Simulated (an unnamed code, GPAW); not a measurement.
# Polarisability and absorbance of two-dimensional TiTe2 (model structure)

Aim: how much light one layer of TiTe2 (model structure) absorbs, and at which energies. The structure is a model built here, which may or may not match a known phase. The cell is first relaxed with the unnamed code.

Calculated with GPAW 26.7.0; DFT, PBE, plane-wave PAW (GPAW data sets), scalar-relativistic, RPA, optical limit.

**1. The starting structure**

The cell holds 3 atoms: 2 Te and 1 Ti. Its edges and angles: a = 3.873 Å, b = 3.873 Å, c = 30.548 Å, α = 90.0°, β = 90.0°, γ = 120.0°. All Hf replaced by Ti in a single layer of HfTe2. Vacuum lies along c. The height across the vacuum is the one that the program set for its solve, not the one typed.

**2. Relaxation**

Spectra hang on bond lengths, so the cell is first brought to its minimum.

This step: DFT, PBE, plane-wave PAW, default files, scalar-relativistic, relaxation (unnamed code).

input.yaml

```yaml
crystal:
  lattice:
    - [3.8728937156, 0.0, 0.0]
    - [-1.9364468578, 3.3540243438, 0.0]
    - [0.0, 0.0, 19.47821574]
  atoms:
    - { symbol: Te, position: [0.3333333333, 0.6666666667, 0.41338784] }
    - { symbol: Te, position: [0.6666666667, 0.3333333333, 0.58661216] }
    - { symbol: Ti, position: [0.0, 0.0, 0.5] }
  periodic: [true, true, false]
kpoints:
  mp_grid: { grid: [7, 7, 1] }
scf:
  occupations: { method: fermi_dirac, width: 0.05 }
hamiltonian:
  xc: pbe
output:
  forces: true
  stress: true
relax:
  f_tol: 0.02
  max_steps: 50
  cell: {}
```

The run is started by

```console
dft run input.yaml --threads 1 --pin off --max-ram 4096MiB --backend cpu --events-out ev --progress --plain --runs-dir out
```

Numbers of over 12 decimals in the logs are rounded to 6 here.

What it wrote:

```text
Warning: crystal.periodic: the lattice vector that does not repeat stood 0.000° off the slab's normal, 19.478 Å along it as the deck builds it. The run solves the slab on a vector along the normal, 30.548 Å long, with every atom where it was (on the deck's vector they left 16.10 Å outside them, and the widest stretch free of ions among them is 1.69 Å). A fractional position that the run reports is one of the run's ce [...]
crystal.periodic: the lattice vector that does not repeat stood 0.000° off the slab's normal, 19.478 Å along it as the deck builds it. The run solves the slab on a vector along the normal, 30.548 Å long, with every atom where it was (on the deck's vector they left 16.10 Å outside them, and the widest stretch free of ions among them is 1.69 Å). A fractional position that the run reports is one of the run's cell, which [...]
Engine: dft, aarch64-unknown-linux-gnu
Pseudopotentials: kind: paw
Pseudopotential: Te, paw, valence charge 16, recommended cutoff 420 eV (normal), Te.paw
Pseudopotential: Ti, paw, valence charge 12, recommended cutoff 420 eV (normal), Ti.paw
Functional definition: PBE
  parameter kappa = 0.804
  parameter beta = 0.066725
  exchange = pbe_x(kappa = kappa, mu = beta*pi^2/3)
  correlation = pbe_c(beta = beta)
Crystal: 3 atoms, lattice volume = 396.814 Å³
Basis set: ecut = 420 eV, 7867 PW (Γ), exchange–correlation on 54×54×432 points (8 copies of the dense FFT grid, shifted against one another)
Bands: 27, of which v1, the nominal top of the filled ones, is band 22 counted from 1 (21 counted from 0)
Symmetry: 12 space group operations
Space group: P-3m1 (ITA 164), of the structure as read, at distance tolerance 7.3e-5 Å
k-points: 8 of 49
Non-local potential: Te, projectors of the file, l = 0: 2, l = 1: 2, l = 2: 2, l = 3: 2
Non-local potential: Ti, projectors of the file, l = 0: 3, l = 1: 2, l = 2: 3, l = 3: 1
PAW form: soft (Blöchl's): semilocal exchange-correlation on the pseudo side does not see the compensation charge
PAW one-centre angular grid: Te, 590 points (default); XC on 64 Gauss nodes
PAW one-centre angular grid: Ti, 590 points (default); XC on 64 Gauss nodes
Initial density: superposition of atomic densities (neutral atoms: chi_scale 0, normalization atom), corrected by the library's trained network
Initial wavefunctions: pseudopotential atomic-orbital guess
Functional: x = pbe(κ = 0.804, μ = 0.219515), c = pbe(β = 0.066725)
SCF iter   1: F=—  HF=-16461.625952 eV  |F-HF|=—  |Δ(HF+E_count)|=         —  Δρ=2.32e-3  dr2=4.66e-2  ethr=1.77e-3  ⟨swp⟩=12.1  Hψ=1311  notcnv=0
preconditioner: auto → LDOS  [insulator: Δε(μ)=0.229 eV  Ē_g=5.972 eV  σ=0.050 eV  W_gap=0.65  n_scr=36 (ndim 8)  ℏωp=7.5 eV  f_vac=0.756  D(μ)=1.30/eV (n_scr^D=6)  ε∞_Penn≈2.6  β→1.0]
SCF iter   2: F=—  HF=-16461.630063 eV  |F-HF|=—  |Δ(HF+E_count)|=   4.11e-3  Δρ=3.31e-3  dr2=1.00e-1  ethr=1.06e-4  ⟨swp⟩=4.4  Hψ=596  notcnv=0
SCF iter   3: F=—  HF=-16461.621084 eV  |F-HF|=—  |Δ(HF+E_count)|=   8.98e-3  Δρ=4.52e-4  dr2=1.89e-3  ethr=1.06e-4  ⟨swp⟩=2.1  Hψ=300  notcnv=0
SCF iter   4: F=—  HF=-16461.620929 eV  |F-HF|=—  |Δ(HF+E_count)|=   1.55e-4  Δρ=9.42e-5  dr2=4.17e-5  ethr=4.29e-6  ⟨swp⟩=3.0  Hψ=349  notcnv=0
SCF iter   5: F=—  HF=-16461.620942 eV  |F-HF|=—  |Δ(HF+E_count)|=   1.31e-5  Δρ=3.09e-5  dr2=5.71e-6  ethr=9.47e-8  ⟨swp⟩=3.2  Hψ=448  notcnv=0
SCF iter   6: F=—  HF=-16461.620943 eV  |F-HF|=—  |Δ(HF+E_count)|=   7.82e-7  Δρ=1.12e-5  dr2=1.05e-6  ethr=1.30e-8  ⟨swp⟩=3.0  Hψ=446  notcnv=0
SCF iter   7: F=-16461.620944 eV  HF=-16461.620944 eV  |F-HF|=1.18e-7  |Δ(HF+E_count)|=   5.38e-7  Δρ=3.38e-6  dr2=6.89e-8  ethr=2.27e-10  ⟨swp⟩=5.2  Hψ=1179  notcnv=0
SCF 1 converged in 7 iterations: F = -16461.620944 eV  dr2 = 6.89e-8
  greatest PAW one-centre occupation: 0.999 electrons in one spin orbital (limit 2), on the Ti atom at site 2 (counted from 0), in its partial waves of l = 0
relax step   1: F+E_penalty+E_count = -16461.62094391 eV  Δ(F+E_penalty+E_count) = +0.000e0 eV  max|allowed force component| = 8.420e-3 eV/Å  Δτ_max = 0.0000 Å  P = -1.446 N/m  Ω = 396.814 Å³  fix = [c, alpha, beta]  reactions: c -0.000 N/m  (7 SCF iters, dr2 threshold 1.00e-7 eV, accepted)
Crystal: 3 atoms, lattice volume = 382.383 Å³
Basis set: ecut = 420 eV, 7483 PW (Γ), exchange–correlation on 54×54×432 points (8 copies of the dense FFT grid, shifted against one another)
Initial density: handed on by an earlier stage of this run
Initial wavefunctions: those handed on with the density
iter 1 solved again at ethr=6.29e-5 eV; its pass at ethr=3.10e-3 eV (dr2=2.77e-2 eV) is discarded
SCF iter   1: F=—  HF=-16461.652536 eV  |F-HF|=—  |Δ(HF+E_count)|=         —  Δρ=1.58e-3  dr2=2.83e-2  ethr=6.29e-5  ⟨swp⟩=2.4  Hψ=1499  notcnv=0
preconditioner: auto → LDOS  [metal: Δε(μ)=0.167 eV  Ē_g=5.964 eV  σ=0.050 eV  W_gap=0.50  n_scr=18 (ndim 8)  ℏωp=7.6 eV  f_vac=0.751  D(μ)=2.31/eV (n_scr^D=10)  β→1.0]
SCF iter   2: F=—  HF=-16461.651428 eV  |F-HF|=—  |Δ(HF+E_count)|=   1.11e-3  Δρ=9.96e-4  dr2=1.54e-2  ethr=6.29e-5  ⟨swp⟩=3.4  Hψ=411  notcnv=0
SCF iter   3: F=—  HF=-16461.649801 eV  |F-HF|=—  |Δ(HF+E_count)|=   1.63e-3  Δρ=2.31e-4  dr2=5.21e-4  ethr=3.50e-5  ⟨swp⟩=3.6  Hψ=418  notcnv=0
SCF iter   4: F=—  HF=-16461.649740 eV  |F-HF|=—  |Δ(HF+E_count)|=   6.07e-5  Δρ=9.29e-5  dr2=4.20e-5  ethr=1.18e-6  ⟨swp⟩=3.0  Hψ=433  notcnv=0
SCF iter   5: F=—  HF=-16461.649773 eV  |F-HF|=—  |Δ(HF+E_count)|=   3.25e-5  Δρ=1.58e-5  dr2=7.08e-7  ethr=9.54e-8  ⟨swp⟩=3.4  Hψ=449  notcnv=0
SCF iter   6: F=-16461.649775 eV  HF=-16461.649775 eV  |F-HF|=3.05e-8  |Δ(HF+E_count)|=   1.77e-6  Δρ=4.93e-6  dr2=1.24e-7  ethr=6.82e-10  ⟨swp⟩=7.4  Hψ=969  notcnv=0
SCF 2 converged in 6 iterations: F = -16461.649775 eV  dr2 = 1.24e-7
relax step   2: F+E_penalty+E_count = -16461.64977454 eV  Δ(F+E_penalty+E_count) = -2.883e-2 eV  max|allowed force component| = 4.649e-2 eV/Å  Δτ_max = 0.0379 Å  P = -0.642 N/m  Ω = 382.383 Å³  energy of the carried Pulay correction = +4.298e-4 eV  fix = [c, alpha, beta]  reactions: c -0.000 N/m  (6 SCF iters, dr2 threshold 3.00e-7 eV, accepted)
Crystal: 3 atoms, lattice volume = 372.850 Å³
Basis set: ecut = 420 eV, 7327 PW (Γ), exchange–correlation on 54×54×432 points (8 copies of the dense FFT grid, shifted against one another)
iter 1 solved again at ethr=1.22e-4 eV; its pass at ethr=3.10e-3 eV (dr2=5.39e-2 eV) is discarded
SCF iter   1: F=—  HF=-16461.652213 eV  |F-HF|=—  |Δ(HF+E_count)|=         —  Δρ=2.12e-3  dr2=5.40e-2  ethr=1.22e-4  ⟨swp⟩=2.2  Hψ=1572  notcnv=0
preconditioner: auto → LDOS  [insulator: Δε(μ)=0.175 eV  Ē_g=6.097 eV  σ=0.050 eV  W_gap=0.58  n_scr=18 (ndim 8)  ℏωp=7.7 eV  f_vac=0.752  D(μ)=2.47/eV (n_scr^D=10)  ε∞_Penn≈2.6  β→1.0]
SCF iter   2: F=—  HF=-16461.647964 eV  |F-HF|=—  |Δ(HF+E_count)|=   4.25e-3  Δρ=1.09e-3  dr2=1.51e-2  ethr=1.22e-4  ⟨swp⟩=3.0  Hψ=383  notcnv=0
SCF iter   3: F=—  HF=-16461.646777 eV  |F-HF|=—  |Δ(HF+E_count)|=   1.19e-3  Δρ=2.70e-4  dr2=8.80e-4  ethr=3.42e-5  ⟨swp⟩=2.5  Hψ=336  notcnv=0
SCF iter   4: F=—  HF=-16461.646662 eV  |F-HF|=—  |Δ(HF+E_count)|=   1.15e-4  Δρ=1.18e-4  dr2=6.67e-5  ethr=2.00e-6  ⟨swp⟩=3.9  Hψ=513  notcnv=0
SCF iter   5: F=—  HF=-16461.646694 eV  |F-HF|=—  |Δ(HF+E_count)|=   3.26e-5  Δρ=2.05e-5  dr2=1.76e-6  ethr=1.52e-7  ⟨swp⟩=3.4  Hψ=426  notcnv=0
SCF iter   6: F=-16461.646696 eV  HF=-16461.646696 eV  |F-HF|=1.22e-7  |Δ(HF+E_count)|=   1.94e-6  Δρ=5.11e-6  dr2=1.22e-7  ethr=6.82e-10  ⟨swp⟩=7.8  Hψ=1018  notcnv=0
SCF 3 converged in 6 iterations: F = -16461.646696 eV  dr2 = 1.22e-7
relax step   3: F+E_penalty+E_count = -16461.64669636 eV  Δ(F+E_penalty+E_count) = +3.078e-3 eV  max|allowed force component| = 2.637e-1 eV/Å  Δτ_max = 0.0142 Å  P = +0.710 N/m  Ω = 372.850 Å³  energy of the carried Pulay correction = +7.226e-4 eV  fix = [c, alpha, beta]  (6 SCF iters, dr2 threshold 3.00e-7 eV, rejected (line search))
[...]
relax step   4: F+E_penalty+E_count = -16461.65393440 eV  Δ(F+E_penalty+E_count) = -4.160e-3 eV  max|allowed force component| = 6.105e-4 eV/Å  Δτ_max = 0.0059 Å  P = -0.260 N/m  Ω = 377.720 Å³  energy of the carried Pulay correction = +5.721e-4 eV  fix = [c, alpha, beta]  reactions: c -0.000 N/m  (9 SCF iters, accepted)
[...]
relax step   5: F+E_penalty+E_count = -16461.65524755 eV  Δ(F+E_penalty+E_count) = -1.313e-3 eV  max|allowed force component| = 3.310e-3 eV/Å  Δτ_max = 0.0108 Å  P = +0.003 N/m  Ω = 373.356 Å³  energy of the carried Pulay correction = +7.069e-4 eV  fix = [c, alpha, beta]  reactions: c +0.000 N/m  (5 SCF iters, dr2 threshold 9.42e-8 eV, accepted)
Initial wavefunctions: pseudopotential atomic-orbital guess (no wavefunctions were taken with the density)
iter 1 solved again at ethr=4.57e-7 eV; its pass at ethr=3.10e-3 eV (dr2=2.01e-4 eV) is discarded
SCF iter   1: F=—  HF=-16461.654456 eV  |F-HF|=—  |Δ(HF+E_count)|=         —  Δρ=2.82e-5  dr2=4.44e-7  ethr=4.57e-7  ⟨swp⟩=5.4  Hψ=2145  notcnv=0
preconditioner: auto → LDOS  [insulator: Δε(μ)=0.157 eV  Ē_g=6.082 eV  σ=0.050 eV  W_gap=0.52  n_scr=18 (ndim 8)  ℏωp=7.7 eV  f_vac=0.750  D(μ)=2.46/eV (n_scr^D=10)  ε∞_Penn≈2.6  β→1.0]
SCF iter   2: F=—  HF=-16461.654505 eV  |F-HF|=—  |Δ(HF+E_count)|=   4.95e-5  Δρ=8.23e-6  dr2=1.71e-7  ethr=1.01e-9  ⟨swp⟩=4.2  Hψ=572  notcnv=0
SCF iter   3: F=—  HF=-16461.654505 eV  |F-HF|=—  |Δ(HF+E_count)|=   1.06e-7  Δρ=1.57e-6  dr2=1.19e-8  ethr=3.89e-10  ⟨swp⟩=2.8  Hψ=418  notcnv=0
SCF iter   4: F=—  HF=-16461.654505 eV  |F-HF|=—  |Δ(HF+E_count)|=   6.52e-9  Δρ=3.68e-7  dr2=7.15e-10  ethr=2.70e-11  ⟨swp⟩=3.1  Hψ=461  notcnv=0
SCF iter   5: F=—  HF=-16461.654505 eV  |F-HF|=—  |Δ(HF+E_count)|=   5.57e-9  Δρ=1.16e-7  dr2=1.52e-10  ethr=1.63e-12  ⟨swp⟩=3.2  Hψ=494  notcnv=0
SCF iter   6: F=-16461.654505 eV  HF=-16461.654505 eV  |F-HF|=2.76e-10  |Δ(HF+E_count)|=  9.68e-10  Δρ=3.77e-8  dr2=1.01e-11  ethr=1.00e-12  ⟨swp⟩=8.2  Hψ=1380  notcnv=0
SCF 6 converged in 6 iterations: F = -16461.654505 eV  dr2 = 1.01e-11
relax step   6: F+E_penalty+E_count = -16461.65450496 eV  Δ(F+E_penalty+E_count) = +7.426e-4 eV  max|allowed force component| = 3.482e-3 eV/Å  Δτ_max = 0.0000 Å  P = +0.005 N/m  Ω = 373.356 Å³  fix = [c, alpha, beta]  reactions: c +0.000 N/m  stress off target by 4.69e-3 N/m on what of the cell is left free  SCF on the basis re-selected at this cell (its energy is not comparable with the rows above)  (6 SCF iters)
basis re-selected at this cell: Δ(F+E_penalty+E_count) = +7.426e-4 eV, ΔP = +0.002 N/m vs the last step (what re-selecting the basis moved, of the pressure what is left beyond the Pulay correction that the steps carried, after the strain that the cell walked since its last selection, with what the two solves' SCF thresholds leave and, on support functions, any second-order correction that the steps lacked; it is no m [...]
SCF converged after 6 iterations
Free energy (F): -16461.654505 eV
Harris-Foulkes:  -16461.654505 eV  (|F-HF|=2.76e-10)
Internal energy: -16461.636136 eV  (E = F + TS)
E sigma→0 (E₀):  -16461.645321 eV
Entropy (-TS):   -0.018368 eV (-6.123 meV/atom)
Fermi energy:    -4.908366 eV
--- Per-component energies (eV) ---
  E_band       = -1328.775732
  E_kinetic    = 632.057642
  E_local      = -86903.169875  (includes V_loc(G=0)·N_el)
  E_nonlocal   = -612.130086
  E_hartree    = 43407.700887
  E_xc         = -345.910134
  E_vxc        = -329.997049  (∫ρ·V_xc dr)
  E_paw        = -10372.409083  (= ΣΔE_a)
  E_vpaw       = -930.938080  (= ΣTr[D̂ρ^β])
  E_aug_tail   = -0.000218  (compensation charges beyond the density's cutoff)
  E_ewald      = 37732.224731
  E_smearing   = -0.018368  (= −TS)
  E_closure    = -0.000000  (closes the sum)
  Σ components = -16461.654505   (vs F -16461.654505, Δ=0.00e0)
--- Forces (eV/Å), atoms counted from 1 ---
  atom   1  Te     0.00000000    -0.00000000    -0.00348231
  atom   2  Te    -0.00000000     0.00000000     0.00348231
  atom   3  Ti     0.00000000     0.00000000     0.00000000
  max |Σ_I F_I| component: 0.00e0 eV/Å
--- 2D stress c σ (N/m, compression-positive) ---
        0.004686      -0.000000       0.000000
       -0.000000       0.004686       0.000000
        0.000000       0.000000       0.000000
  P = ½ c Tr σ = 0.0047 N/m
--- Relaxed structure (5 steps of the walk, 4 accepted, 1 SCFs on fresh bases) ---
  F+E_penalty+E_count = -16461.65450496 eV   max|allowed force component| = 3.482e-3 eV/Å   (the final SCF, on the basis selected at the relaxed cell)
  cell:  # Å, volume = 373.3559 Å³
    - [3.756673, 0.0, 0]
    - [-1.878336, 3.253374, 0]
    - [0, 0, 30.548201]
  atoms:
    - { symbol: Te, position: [0.333333, 0.666667, 0.261797] }
    - { symbol: Te, position: [0.666667, 0.333333, 0.375826] }
    - { symbol: Ti, position: [0, 0, 0.318811] }
```

The job ended after 36 s (1 thread of Arm Neoverse V1, shared host; peak memory 0.56 GiB).

With the open boundary the program solves in a cell lengthened to 30.5 Å along the normal; volumes below are of that cell.

Step by step:

| step | energy less that of the first step (eV) | largest force component (eV/Å) | volume (Å³) |
| --- | --- | --- | --- |
| 1 | 0.0000 | 0.0084 | 396.81 |
| 2 | -0.0288 | 0.0465 | 382.38 |
| 3 | -0.0258 | 0.2637 | 372.85 |
| 4 | -0.0330 | 0.0006 | 377.72 |
| 5 | -0.0343 | 0.0033 | 373.36 |
| 6* | -0.0336 | 0.0035 | 373.36 |

Relaxation steps marked * repeat the geometry before them on a plane-wave basis chosen anew for their cell, so energy and pressure can jump there. Relaxation step 3 was tried and not accepted.

The run keeps the 12 symmetry operations that it works with, so distortions that break them were not tested.

| cell as run | before | after | change |
| --- | --- | --- | --- |
| a (Å) | 3.873 | 3.757 | -3.0 % |
| b (Å) | 3.873 | 3.757 | -3.0 % |

The atoms that moved most (Å, along periodic axes as changes of fractional coordinates times the final cell, across vacuum about the mean position):

| atom | dx | dy | dz | length |
| --- | --- | --- | --- | --- |
| Te1 | 0.000 | 0.000 | -0.055 | 0.055 |
| Te2 | 0.000 | 0.000 | 0.055 | 0.055 |

The relaxed structure:

```
Te Ti
1.0
     3.75667    0.00000    0.00000
    -1.87834    3.25337    0.00000
     0.00000    0.00000   30.54820
Te Ti
2 1
Cartesian
  0.0000 2.1689 7.9974
  1.8783 1.0845 11.4808
  0.0000 0.0000 9.7391
```

The relaxation ends with a largest force component of 0.0035 eV/Å.

[end of part 1 of 2]

[Machine, clock and banner lines and Python warnings are left out of the logs.]

[Logs are printed without paths, hosts, clocks, repeated set-up lines and the standing remarks that a program may print on its own settings, such as how far it seeks lower states.]

[Hosts, paths, dates, database ids (printed as entryN), source tags and the programs' standing remarks are cut or masked in the printed files.]
